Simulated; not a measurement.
# LiF (Fm-3m): F_i (8-fold void), q = 0, part 3 of 3

How does the lattice of LiF (Fm-3m) respond to F_i (8-fold void) at charge 0, and which states lie at the filling edge? The model is a cell of 54 host atoms with 1 F put in.

Plane-wave PAW DFT, PBEsol and HSE06; relaxation and single points of a defect supercell.

So far. Step 4 (Levels and charges at this geometry): Under HSE06 at the zone centre alone, the highest filled state is spin up, spread over 4 of 55 atoms, and the lowest empty one, 3.81 eV above it, is spin down, spread over 3 of 55 atoms.

## (4) Levels and charges at this geometry (continued)

Level of this step: plane-wave PAW DFT, HSE06; single point of a supercell; PAW set soft_1.

Valence density in the ac plane at fractional y = 0.750, through the centre, with atoms of F within 0.45 Å of it. It is the smooth field of the valence electrons, not physical close to the nuclei.

Ten steps, logarithmic in the rise over the least value, from '_' (0 e/Å³) to '@' (11 e/Å³), each cell a mean:
```
....::::::....::::....::::....----____..::::....
....::==++==::......::====--....::....::==++==::
::..::==****==::__..--++**++--..____..::++%%%%++
==::..--****++--..__::==****==::______::++%%@@%%
**--..::==++==--..____::==++==::..____..--##@@@@
++--..__..::--::..______::----::..______..==**##
--::..____......__________......__________..--==
......______....______..____....____________....
......::::....::......::::....::......::::..__..
....::====--........::====--::......::====--::..
__..::++**++--..__..::++**++--..__..::++**++--..
____::==****++::____..==****++::____..==****++::
..____::==++++--..____::==++==::..____::==++==--
..______::----::..______..----::..______::----::
__________......__________......__________......
______..____..::..__......__....______..____....
::....::::....::::..::--::....::....::::::....::
....::====--::..::..--==++==::......::====--::..
__..::++**++--..__..::++****--..__..::++****==..
____..==****++::..__..==++**==::____..==****++::
..____::==++==--..____::--====::..____::==++==--
..______..----::..______..::::::________..::--::
__________......____________....__________......
______..____..::..__________..::..____________..
```
Columns run along a (8.5 Å), rows up along c (8.5 Å). Atoms in or near the plane, at fractional coordinates: F at (0.93, 0.83).

## (5) Single point on the relaxed structure

The energy is taken again at one point at (¼, ¼, ¼), on the same structure.

The sampling is now one point at (¼, ¼, ¼).

File q0_M1.hybq/input.yaml:

```yaml
crystal:
  checkpoint: "../q0_M1.hrelax.run"
  host: checkpoint
basis:
  ecutwfc: 420
  xc_grid: 2
hamiltonian:
  xc: hse06
  pseudopotentials: { kind: paw, paw: { folder: soft_1 } }
kpoints:
  mp_grid: { grid: [1, 1, 1], shift: [0.25, 0.25, 0.25] }
magnetization:
  spin_polarized: true
  initial_magnetization: 1
  spin_locking: { lock_magnetization: hard }
scf:
  occupations: { method: fermi_dirac, width: 0.01 }
  max_iter: 60
output:
  forces: true
  charged_corrections:
    epsilon: 2.09
    static_epsilon: 9.46
    defect_position: [0.083333, 0.75, 0.75]
  eigenvalues: true
checkpoint:
  read: "../q0_M1.hrelax.run"
  write: "../q0_M1.hybq.run"
  compress: false
  write_wavefunctions: false
  write_every: 100000
```

Run with:

```sh
> dft run input.yaml --threads 4 --pin off --max-ram 14131MiB --backend cpu --events-out ev --progress --plain --runs-dir out
```

Numbers of over 12 decimals in the logs are rounded to 6 here.

The log of the run:

```text
[...]
Warning: kpoints.mp_grid.shift: disabling space-group detection — at a shift other than 0 and half a step a hybrid functional's run that is held to the crystal's symmetry can end above its lowest state, and by default nothing tells of it, so the full k-mesh [...]
[...]
Crystal: 55 atoms, lattice volume = 434.138 Å³
Basis set: ecut = 420 eV, 8441 PW (Γ), exchange–correlation on 120×120×120 points (8 copies of the dense FFT grid, shifted against one another)
Bands: 194, of which v1, the nominal top of the filled ones, is band 139 counted from 1 (138 counted from 0)
Symmetry: 1 space group operations
k-points: 1
[...]
Frozen-core exchange: fock
[...]
SCF iter   7: F=-28237.934358 eV  HF=-28237.934372 eV  |F-HF|=1.39e-5  |Δ(HF+E_count)|=   3.04e-5  Δρ=5.45e-5 (↑2.59e-5 ↓5.45e-5)  dr2=1.59e-5  dr2_m=2.33e-6  M=1.000 μB ∫|m|=1.154 μB  ethr=3.45e-8  ⟨swp⟩=3.5  Hψ=729  notcnv=0
[...]
Internal energy: -28237.936480 eV  (E = F + TS)
E sigma→0 (E₀):  -28237.936480 eV
Fermi energy:    2.579402 (↑ 6.061017, ↓ 2.117181) eV
[...]
--- Forces (eV/Å), atoms counted from 1 ---
  atom   1  Li    -0.00188510    -0.00352721     0.00279584
  atom   2  F      0.00035719     0.00136340     0.00238865
  [... 2 atoms left out ...]
  atom   5  Li    -0.00058738    -0.00177247     0.00220888
  [... 6 atoms left out ...]
  atom  12  F      0.00874818    -0.00855403     0.00010988
  atom  13  Li     0.00136509     0.00879967     0.00228339
  [... 2 atoms left out ...]
  atom  16  F      0.00532987     0.00100322    -0.00396942
  atom  17  Li    -0.00909700    -0.00151932    -0.00226142
  atom  18  F      0.00094876     0.00019314    -0.00088968
  [... 16 atoms left out ...]
  atom  35  Li    -0.00100039     0.00052243     0.00025972
  [... 13 atoms left out ...]
  atom  49  Li     0.00166832     0.00054937    -0.00206496
  [... 4 atoms left out ...]
  atom  54  F     -0.00292149     0.00511575    -0.00069953
  atom  55  F      0.00183776    -0.00086906     0.00019275
  max |Σ_I F_I| component: 2.31e-5 eV/Å
--- Band table (eV) ---
[...]
[key lines of the parts left out:]
Magnetization: 1.0000 μB (139.0000 up, 138.0000 down)
Free energy (F): -28237.936480 eV
```

The job ended after 3.5 min (4 threads of Arm Neoverse V1, shared host; peak memory 1.9 GiB; 13 min of CPU time).

Under HSE06 at one point at (¼, ¼, ¼) the largest force component on this structure is 0.02 eV/Å. Filled and empty levels lie 3.81 eV apart.

The largest moments in the atoms' spheres: F54 0.45, F55 0.39, F24 0.10, F12 0.07, Li5 0.00, Li49 0.00 μB.

From the caveats of place-levels on the HSE06 run of this state at one point at (¼, ¼, ¼), each cut to its opening words:

- charge 0 (1 μB): its alignment with the host at atomic sites is doubtful: a part of the defect, F at [0.7194, 0.9498, 0.8324], stands 2.59 Å off the defect's place or the [...]
- charge 0 (1 μB): its alignment with the host at atomic sites is doubtful: the mean over the far sites moves by +0.0911 eV from their farther parts to their nearer, more than [...]
- charge 0 (1 μB): its displacements don't fall off away from the defect: farther atoms stand 0.043 Å off the host's places
- charge 0 (1 μB): flagged: stability check not made

## (6) What came out

```json
{
 "charge": "0",
 "total moment": "1.00 μB, locked in the input",
 "energy gained in the first finished relaxation of this state as set up": "7.00 eV, from the start as set up",
 "largest displacement from the places given at the start (HSE06)": "1.16 Å, counted against the far atoms",
 "neighbours of F55 (HSE06)": "Li 1.77, Li 1.77, F 1.82, Li 2.10, Li 2.10, F 2.18 Å",
 "highest filled state at the first k-point": "spin up, spread over 4 of 55 atoms",
 "lowest empty state at the first k-point": "3.81 eV above it, spin down, spread over 3 of 55 atoms",
 "largest moment in an atom's sphere": "0.45 μB on F54, 2.6 Å from the centre",
 "largest contact hyperfine coupling": "499 MHz (19F, F55)"
}
```

What this shows: At charge 0 the cell relaxes by 7.00 eV from its start (a figure that depends in part on that start) in its first finished relaxation; after the last one (HSE06) atoms stand up to 1.16 Å from the places given at the start; at the first k-point the highest filled state is spread over 4 of 55 atoms and the lowest empty one lies 3.81 eV above it. place-levels (HSE06) holds charge 0 at 1 μB, and puts (+1/0) at 1.51 eV and (0/−1) at 3.83 eV above the valence top, with a gap of 11.55 eV. The energy fell by 6.995 eV from the randomly displaced start; against the sites as typed, F55 ends farthest off, by 1.14 Å, once the mean shift is taken out. F55 ends 1.14 Å from where it was put, so the defect's name tells the start alone. Under HSE06, first to last step the energy falls by 0.053 eV; the largest move, 0.10 Å, is that of F54. What this leaves open: one k-point off the zone centre stands for the whole zone; the images are only 8.5 Å apart.

[Logs are printed without paths, hosts, clocks, repeated set-up lines and the standing remarks that a program may print on its own settings, such as how far it seeks lower states.]

[Hosts, paths, dates, database ids (printed as entryN), source tags and the programs' standing remarks are cut or masked in the printed files.]

[A defect's name tells the site on which it was built; relaxed atoms can leave that site.]

[For some hosts the program warned that the k-mesh of the response run may be too coarse for force constants and the static dielectric constant; such warnings are not shown here.]
